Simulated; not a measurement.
# Polarisability and absorbance of two-dimensional MgVBr2O (model structure), part 2 of 2

Wanted: the polarisability per area and the absorbance of a MgVBr2O (model structure) sheet. The cell was made here by substitution or stacking, whether or not such a phase is known.

DFT, PBE+U, plane-wave PAW, default files, scalar-relativistic, independent-particle optical response without local fields.

So far: Set-up; Relaxation.

### 3. Ground state and bands

The self-consistent density comes first; it also tells whether there is a gap, which decides the occupations and the need for a Drude term.

This step: DFT, PBE+U, plane-wave PAW, default files, scalar-relativistic, ground state.

input.yaml reads:

```yaml
crystal:
  lattice:
    - [4.3441339616, 0.0, 0.0]
    - [0.0, 3.970536091, 0.0]
    - [0.0, 0.0, 30.7548450895]
  atoms:
    - { symbol: Br, position: [0.4994665242, 0.5, 0.3721179732] }
    - { symbol: Br, position: [0.499478603, 0.5, 0.2535816185] }
    - { symbol: V, position: [0.4994716868, 0.0, 0.3128529236], spin: 2.0 }
    - { symbol: Mg, position: [-0.0005288824, 0.5, 0.3128417094] }
    - { symbol: O, position: [-0.0005274416, 0.0, 0.3128444882] }
  periodic: [true, true, false]
magnetization:
  spin_polarized: true
kpoints:
  mp_grid: { grid: [6, 7, 1] }
  band_path:
    path:
      - [0.0, 0.0, 0.0]
      - [-0.5, 0.0, 0.0]
      - [-0.5, -0.5, 0.0]
      - [0.0, -0.5, 0.0]
      - [0.0, 0.0, 0.0]
      - [-0.5, -0.5, 0.0]
    npoints: 12
scf:
  occupations: { method: fermi_dirac, width: 0.05 }
  n_extra_bands: 9
hamiltonian:
  xc: pbe
  pseudopotentials: { kind: paw }
  hubbard: [{ species: V, l: d, u_eff: 3.25 }]
output:
  forces: true
  stress: true
  populations: true
  write_bands: true
  write_density: true
  write_potential: true
  elf: true
  volumetric_format: npy
```

Run with:

```console
$ dft run input.yaml --threads 4 --pin off --max-ram 8192MiB --backend cpu --events-out ev --progress --plain --runs-dir out
```

Numbers of over 12 decimals in the logs are rounded to 6 here.

Output:

```text
Warning: the atoms were moved onto the symmetric positions of the space group found under crystal.symmetry.tolerance 1.0e-5 (fractional; no operation is sought that the atoms, as they stand in a round, miss by more than twice it, and no atom is moved by as much as it), and the run uses the moved positions. Before a round's move an operation carried an atom to 3.71e-4 Å from where it should land, the largest such dist [...]
[...]
Crystal: 5 atoms, lattice volume = 530.476 Å³
Basis set: ecut = 420 eV, 10381 PW (Γ), exchange–correlation on 60×54×432 points (8 copies of the dense FFT grid, shifted against one another)
Bands: 31, of which v1, the nominal top of the filled ones, is band 22 counted from 1 (21 counted from 0)
Symmetry: 8 space group operations
[...]
k-points: 16 of 42
[...]
Starting moments: Σ|m| = 2 μB on 1 of 5 sites
[...]
SCF iter   1: F=—  HF=-10974.002217 eV  |F-HF|=—  |Δ(HF+E_count)|=         —  Δρ=2.54e-2 (↑2.54e-2 ↓2.03e-2)  dr2=1.05e1  dr2_m=7.21e-1  M=3.000 μB ∫|m|=3.238 μB  β_m=1.00  ethr=3.10e-3  ⟨swp⟩=19.2  Hψ=8360  notcnv=0  defer=13
[...]
SCF iter  13: F=-10973.286514 eV  HF=-10973.286514 eV  |F-HF|=4.32e-9  |Δ(HF+E_count)|=   6.79e-8  Δρ=2.13e-6 (↑2.13e-6 ↓1.23e-6)  dr2=1.74e-8  dr2_m=8.86e-9  M=3.000 μB ∫|m|=3.144 μB  ethr=2.33e-10  ⟨swp⟩=29.3  Hψ=10886  notcnv=0
SCF 1 converged in 13 iterations: F = -10973.286514 eV  dr2 = 1.74e-8
[...]
Symmetry: 4 space group operations
k-points: 22 of 42
[...]
SCF iter   1: F=—  HF=-10973.286514 eV  |F-HF|=—  |Δ(HF+E_count)|=         —  Δρ=2.13e-6 (↑2.13e-6 ↓1.23e-6)  dr2=1.74e-8  dr2_m=8.86e-9  M=3.000 μB ∫|m|=3.144 μB  ethr=4.04e-11  ⟨swp⟩=1.0  Hψ=7738  notcnv=0
[...]
an SCF along what the orbitals of the run's state read of its open shells (or to have them read: on a GPU, or by another smearing), with 4 of the crystal's symmetry operations given up (22 k-points in place of 16), reached no lower state that the run goes on to. This is no proof of a minimum
WARN: The output density's exchange-correlation potential varies sharply where the density is thin. Do not read a vacuum level from v_tot or v_xc, or from such a field of the output density. On a cell that repeats whose density bears no net charge and no dipole along the vacuum's axis use v_es (v_loc + v_h of the components); under efield.dipole_correction with no amplitude use v_es + v_field, which holds any externa [...]
NSCF: frozen V_eff on 61 k-points
SCF converged after 13 iterations
Magnetization: 3.0000 μB (23.0000 up, 20.0000 down)
Absolute magnetization: 3.1440 μB (∫|ρ↑−ρ↓|, with the PAW one-centre terms)
[...]
Per-site moments (μB) at R_I (Å): [(-0.010117, 1.111749), (-0.010117, 1.111749), (2.254089, 0.895978), (0.00211474, 0.818923), (0.033208, 0.818923)]
Free energy (F): -10973.286514 eV
[...]
Internal energy: -10973.286514 eV  (E = F + TS)
E sigma→0 (E₀):  -10973.286514 eV
Fermi energy:    -3.803645 eV
[...]
--- Forces (eV/Å), atoms counted from 1 ---
  atom   1  Br     0.00000000     0.00000000     0.00010772
  atom   2  Br     0.00000000    -0.00000000    -0.00010772
  atom   3  V      0.00000000     0.00000000     0.00000000
  atom   4  Mg     0.00000000     0.00000000     0.00000000
  atom   5  O     -0.00000000     0.00000000     0.00000000
  max |Σ_I F_I| component: 2.65e-23 eV/Å
--- 2D stress c σ (N/m, compression-positive) ---
        0.000574       0.000000       0.000000
        0.000000      -0.003131       0.000000
        0.000000       0.000000       0.000000
  P = ½ c Tr σ = -0.0013 N/m
--- Band table (eV; the first three rows and the last of 32) ---
  k-point 0 ↑: bands = [... 18 lower, -7.2197, -7.1091, -7.0056, -6.7134, -6.0745, -2.4776, -2.3393, -2.3291, ... 5 higher]
  k-point 1 ↑: bands = [... 18 lower, -7.5309, -6.9511, -6.7207, -6.5164, -6.1730, -2.5145, -2.3341, -2.0273, ... 5 higher]
  k-point 2 ↑: bands = [... 18 lower, -7.8869, -6.8025, -6.4875, -6.4347, -6.4274, -2.5541, -2.2391, -1.2590, ... 5 higher]
  k-point 15 ↓: bands = [... 18 lower, -7.6754, -7.3193, -1.0622, -0.9931, -0.9676, -0.1485, -0.0582, 0.0935, ... 5 higher]
  the weakly bound empty levels are not read free of the cell's end (hubbard_term)
Occupation matrices written to <dir>
--- Löwdin populations: 5 sites ---
  site symbol       q [e]    m [muB]
     0     Br      7.4243    -0.0186
     1     Br      7.4243    -0.0186
     2      V     12.1397     2.9637
     3     Mg      8.4800     0.0002
     4      O      7.2244     0.0359
  spilling = 0.007147 (of n_electrons = 43.000000)
```

Elapsed: 33 s, on 4 threads of Arm Neoverse V2, shared host; peak memory 1.7 GiB.

Reading the cycles: dr2 is the Hartree energy of the density residual (eV), the measure of convergence; HF is the Harris–Foulkes estimate of the energy, which meets the free energy F at convergence.

This step gave:

```
free energy            : -10973.2865 eV
Fermi energy           : -3.804 eV
gap by band count      : 2.470 eV
magnetization          : 3.000 μB
absolute magnetization : 3.144 μB
site moments           : -0.01012, -0.01012, 2.254, 0.002115, 0.03321 μB
electrons              : 43
symmetry operations    : 8
gap on the k-mesh      : 2.470 eV
gap on the path        : 2.447 eV
```

There is a gap, 2.45 eV on the path, so no carriers' term is needed.

Both spins together. Electronic bands along the path, in eV, zero at the Fermi level; v1 is the highest filled band, c1 the lowest empty one:

```tsv
point	v4	v3	v2	v1	c1	c2	c3	c4
Γ	-3.23	-3.20	-2.91	-2.27	1.33	1.45	1.46	1.48
halfway	-2.87	-2.86	-2.32	-1.81	1.49	1.73	2.06	2.42
X	-2.84	-2.78	-1.74	-1.23	1.50	1.96	2.19	2.41
halfway	-3.10	-2.71	-1.81	-1.23	1.29	2.37	2.56	2.69
S	-3.58	-2.86	-1.86	-1.22	1.50	2.21	2.71	2.84
halfway	-3.21	-2.88	-2.29	-1.77	1.48	1.96	2.44	2.65
Y	-2.97	-2.90	-2.89	-2.43	1.46	1.57	2.17	2.57
halfway	-2.95	-2.69	-2.66	-2.56	1.23	1.55	2.16	2.29
Γ	-3.23	-3.20	-2.91	-2.27	1.33	1.45	1.46	1.48
halfway	-2.96	-2.74	-2.33	-1.78	1.26	2.08	2.50	2.54
S	-3.58	-2.86	-1.86	-1.22	1.50	2.21	2.71	2.84
```

Spin density in the ca plane at fractional y = 0.500, with atoms of Br and Mg within 0.2 Å of it.

Ten even steps from '0' (-1.33 × 1e-2 e/Å³) to '9' (1.17 × 1e-2 e/Å³), each cell a mean:
```
55555555555555555555555555555555555555555555
55555555555555556554555545556555555555555555
55555555555555667654466544577655555555555555
55555555555555689842467632599765555555555555
55555555555555678720367520388765555555555555
55555555555555676620367520366765555555555555
55555555555555689831367531499765555555555555
55555555555555678743467643588765555555555555
55555555555555566654456544566655555555555555
55555555555555555555555555555555555555555555
55555555555555555555555555555555555555555555
```
Atoms in or near the plane, at fractional coordinates: Br at (0.37, 0.50), Br at (0.25, 0.50), Mg at (0.31, 0.00).

ELF in the ca plane at fractional y = 0.500, with atoms of Br and Mg within 0.2 Å of it. It is the smooth field of the valence electrons, not physical close to the nuclei.

Values, 6 rows by 16 columns, each cell a mean:
```
0.00 0.00 0.00 0.00 0.04 0.22 0.30 0.18 0.24 0.24 0.27 0.08 0.00 0.00 0.00 0.00
0.00 0.00 0.00 0.02 0.29 0.76 0.82 0.39 0.22 0.78 0.81 0.43 0.05 0.00 0.00 0.00
0.00 0.00 0.00 0.04 0.45 0.78 0.33 0.57 0.38 0.49 0.60 0.63 0.09 0.00 0.00 0.00
0.00 0.00 0.00 0.04 0.43 0.81 0.51 0.56 0.37 0.62 0.71 0.60 0.09 0.00 0.00 0.00
0.00 0.00 0.00 0.01 0.21 0.66 0.76 0.28 0.16 0.70 0.73 0.34 0.03 0.00 0.00 0.00
0.00 0.00 0.00 0.00 0.01 0.10 0.15 0.21 0.28 0.11 0.13 0.03 0.00 0.00 0.00 0.00
```
Atoms in or near the plane, at fractional coordinates: Br at (0.37, 0.50), Br at (0.25, 0.50), Mg at (0.31, 0.00).

### 4. Spectrum

The spectrum is a sum over vertical transitions between filled and empty bands at the fixed density, so many empty bands are needed.

This step: DFT, PBE+U, plane-wave PAW, default files, scalar-relativistic, independent-particle optical response without local fields.

input.yaml, the sections that differ from step 3:

```yaml
kpoints:
  mp_grid: { grid: [6, 7, 1] }
scf:
  occupations: { method: gaussian, width: 0.02 }
output:
  optics:
    e_range: [0, 12]
    de: 0.05
    sigma: 0.1
    nscf_kmesh: { grid: [10, 10, 1] }
    bands: { spectra_wanted_up_to: 12 }
# crystal, magnetization, hamiltonian: as in step 3
```

Output:

```text
[...]
Crystal: 5 atoms, lattice volume = 530.476 Å³
Basis set: ecut = 420 eV, 10381 PW (Γ)
Bands: 28, of which v1, the nominal top of the filled ones, is band 22 counted from 1 (21 counted from 0)
Symmetry: 8 space group operations
[...]
k-points: 16 of 42
[...]
Starting moments: Σ|m| = 2 μB on 1 of 5 sites
[...]
SCF iter   1: F=—  HF=-10974.000436 eV  |F-HF|=—  |Δ(HF+E_count)|=         —  Δρ=2.55e-2 (↑2.55e-2 ↓2.03e-2)  dr2=1.05e1  dr2_m=7.29e-1  M=3.000 μB ∫|m|=3.242 μB  β_m=1.00  ethr=3.10e-3  ⟨swp⟩=19.0  Hψ=7210  notcnv=0
[...]
SCF iter  16: F=-10973.287477 eV  HF=-10973.287477 eV  |F-HF|=3.09e-11  |Δ(HF+E_count)|=  5.46e-12  Δρ=2.51e-8 (↑2.51e-8 ↓1.74e-8)  dr2=1.76e-12  dr2_m=1.40e-12  M=3.000 μB ∫|m|=3.144 μB  ethr=1.00e-12  ⟨swp⟩=17.0  Hψ=4059  notcnv=0
SCF 1 converged in 16 iterations: F = -10973.287477 eV  dr2 = 1.76e-12
[...]
output.optics: what the bands over the 87 summed would add to eps1, eps2 and the energy-loss function is held between a lower and an upper bound (8 Lanczos steps). eps1, eps2 and their loss function (loss_summed_bands) are given on every row as the summed bands alone make them. Along an axis, on a row where the two bounds hold the loss function to about 1 % of the greater of itself and 0.5 % of |1/eps|, its cell (loss_completed) is given, with the completed eps1 and eps2 that it is formed of (a cell that is left empty reads nan in the table and null in the record). The two bounds hold it so along every axis on all 241 rows up to 12.000 eV. [rest of the remark cut]
SCF converged after 16 iterations
Magnetization: 3.0000 μB (23.0000 up, 20.0000 down)
Absolute magnetization: 3.1439 μB (∫|ρ↑−ρ↓|, with the PAW one-centre terms)
[...]
Per-site moments (μB) at R_I (Å): [(-0.010110, 1.111749), (-0.010110, 1.111749), (2.254107, 0.895978), (0.00211352, 0.818923), (0.033235, 0.818923)]
Free energy (F): -10973.287477 eV
[...]
Internal energy: -10973.287477 eV  (E = F + TS)
E sigma→0 (E₀):  -10973.287477 eV
Fermi energy:    -3.788990 eV
[...]
--- Band table (eV; the first three rows and the last of 32) ---
  k-point 0 ↑: bands = [... 18 lower, -7.2196, -7.1088, -7.0055, -6.7134, -6.0746, -2.4772, -2.3386, -2.3291, ... 2 higher]
  k-point 1 ↑: bands = [... 18 lower, -7.5308, -6.9509, -6.7206, -6.5163, -6.1731, -2.5145, -2.3331, -2.0271, ... 2 higher]
  k-point 2 ↑: bands = [... 18 lower, -7.8868, -6.8022, -6.4875, -6.4347, -6.4273, -2.5541, -2.2380, -1.2588, ... 2 higher]
  k-point 15 ↓: bands = [... 18 lower, -7.6752, -7.3190, -1.0619, -0.9930, -0.9674, -0.1484, -0.0579, 0.0933, ... 2 higher]
  the weakly bound empty levels are not read free of the cell's end (hubbard_term)
Occupation matrices written to <dir>
```

It took 3.5 min on 4 threads; peak memory 3.4 GiB.

This step gave:

- site moments: -0.01011, -0.01011, 2.254, 0.002114, 0.03323 μB
- static polarisability along x: 1.428 Å
- onset (0.5 % absorbance, or the direct gap if higher): 4.241 eV
- strongest absorbance peak: 10.33 eV
- peak absorbance: 15.26 %
- least direct gap on the mesh: 2.517 eV
- bands summed: 87
- spectra valid up to: 17.70 eV
- program's estimate of the k-sum error in Im epsilon: 0.08 %
- electrons in the f-sum: 23.14

The absorbance of the free sheet has structure finer than the step of the table below, so its rows give means over 0.5 eV, whole bins alone (the curve runs from 0 to 12 eV). Peaks (eV: height): E ∥ x 6.20: 11.7, 7.90: 15.0, 9.10: 11.6, 10.35: 15.2; E ∥ y 5.65: 9.87, 6.95: 14.8, 7.95: 14.9, 8.85: 10.6, 9.70: 12.3, 11.05: 12.6.

The absorbance of the free sheet by photon energy; means over each step:

```tsv
photon energy (eV)	E ∥ x (%)	E ∥ y (%)
2.0	0	0
2.5	0.0107	0.00915
3.0	0.00585	0.0571
3.5	8.7e-4	0.0893
4.0	0.127	0.379
4.5	0.706	1.69
5.0	2.83	1.81
5.5	4.38	6.13
6.0	8.75	7.33
6.5	8.90	8.25
7.0	6.67	12.5
7.5	8.47	9.86
8.0	12.9	12.6
8.5	11.3	9.47
9.0	9.84	9.73
9.5	10.3	10.8
10.0	11.4	9.92
10.5	14.3	11.2
11.0	10.1	11.8
11.5	9.89	11.3
```

The Im polarisability per area has structure finer than the step of the table below, so its rows give means over 0.5 eV, whole bins alone (the curve runs from 0 to 12 eV). Peaks (eV: height): E ∥ x 6.20: 3.38, 7.90: 3.55, 9.10: 2.28, 10.30: 2.75; E ∥ y 5.65: 3.06, 6.90: 3.98, 7.95: 3.49, 9.70: 2.28.

Im polarisability per area against photon energy; means over each step:

```tsv
photon energy (eV)	E ∥ x (Å)	E ∥ y (Å)
2.0	0	0
2.5	0.00643	0.00541
3.0	0.00316	0.0296
3.5	3.9e-4	0.0402
4.0	0.0483	0.146
4.5	0.249	0.604
5.0	0.912	0.580
5.5	1.31	1.88
6.0	2.52	2.08
6.5	2.38	2.19
7.0	1.61	3.26
7.5	1.95	2.31
8.0	2.93	2.86
8.5	2.37	1.94
9.0	1.91	1.89
9.5	1.91	2.01
10.0	2.04	1.74
10.5	2.51	1.89
11.0	1.61	1.93
11.5	1.50	1.75
```

Re polarisability per area against photon energy:

```tsv
photon energy (eV)	E ∥ x (Å)	E ∥ y (Å)
0.00	1.43	1.49
0.25	1.43	1.49
0.50	1.43	1.50
0.75	1.44	1.51
1.00	1.45	1.52
1.25	1.47	1.54
1.50	1.48	1.56
1.75	1.51	1.58
2.00	1.53	1.61
2.25	1.57	1.65
2.50	1.61	1.70
2.75	1.64	1.76
3.00	1.69	1.81
3.25	1.76	1.88
3.50	1.85	1.97
3.75	1.96	2.10
4.00	2.14	2.35
4.25	2.34	2.70
4.50	2.28	2.14
4.75	2.88	2.43
5.00	2.73	2.64
5.25	2.67	3.05
5.50	2.60	3.98
5.75	3.03	1.87
6.00	2.65	2.12
6.25	1.40	1.86
6.50	1.14	2.56
6.75	0.925	2.65
7.00	1.10	0.256
7.25	1.62	0.511
7.50	1.50	1.50
7.75	2.17	0.973
8.00	0.335	-0.401
8.25	0.481	-0.0792
8.50	0.266	0.268
8.75	-0.0372	0.200
9.00	0.586	-0.0736
9.25	0.0171	0.202
9.50	0.447	0.321
9.75	0.192	-0.267
10.00	0.169	-0.213
10.25	0.450	0.0516
10.50	-0.424	-0.00558
10.75	-1.03	-0.280
11.00	-0.723	-0.299
11.25	-0.511	-0.617
11.50	-0.575	-0.598
11.75	-0.515	-0.753
12.00	-0.533	-0.851
```

### 5. Results

| Property | Result |
| --- | --- |
| gap on the path | 2.45 eV |
| static polarisability along x | 1.43 Å |
| onset (0.5 % absorbance, or the direct gap if higher) | 4.24 eV |
| strongest absorbance peak | 10.3 eV |
| peak absorbance | 15.3 % |

In words: At this level (PBE+U, independent particles) the MgVBr2O sheet has a static in-plane polarisability of 1.43 Å and absorbs 0.0 % of green light at normal incidence (E ∥ x). The absorbance passes 0.5 % only at 4.24 eV, 1.72 eV above the least direct gap: the lowest transitions are weak or forbidden for this polarisation, or few states take part. In the base run the highest peak of the absorbance is 15.3 % of normally incident light, at 10.33 eV (E ∥ x, up to 12 eV). Excitons and phonon-assisted transitions are missing, and so are local fields. In the base run ε includes the program's bounded estimate of what the bands above those summed add. The magnetic state comes from one start and need not be the lowest. In the base run the cell is 30.8 Å high, and the in-plane polarisability is (ε − 1) times that height over 4π; a run in another cell uses its own height. Besides steps told in other documents, this task had 2 steps that ran out of time; those not told in a step above aren't shown.

[Logs are printed without paths, hosts, clocks, repeated set-up lines and the standing remarks that a program may print on its own settings, such as how far it seeks lower states.]

[Hosts, paths, dates, database ids (printed as entryN), source tags and the programs' standing remarks are cut or masked in the printed files.]
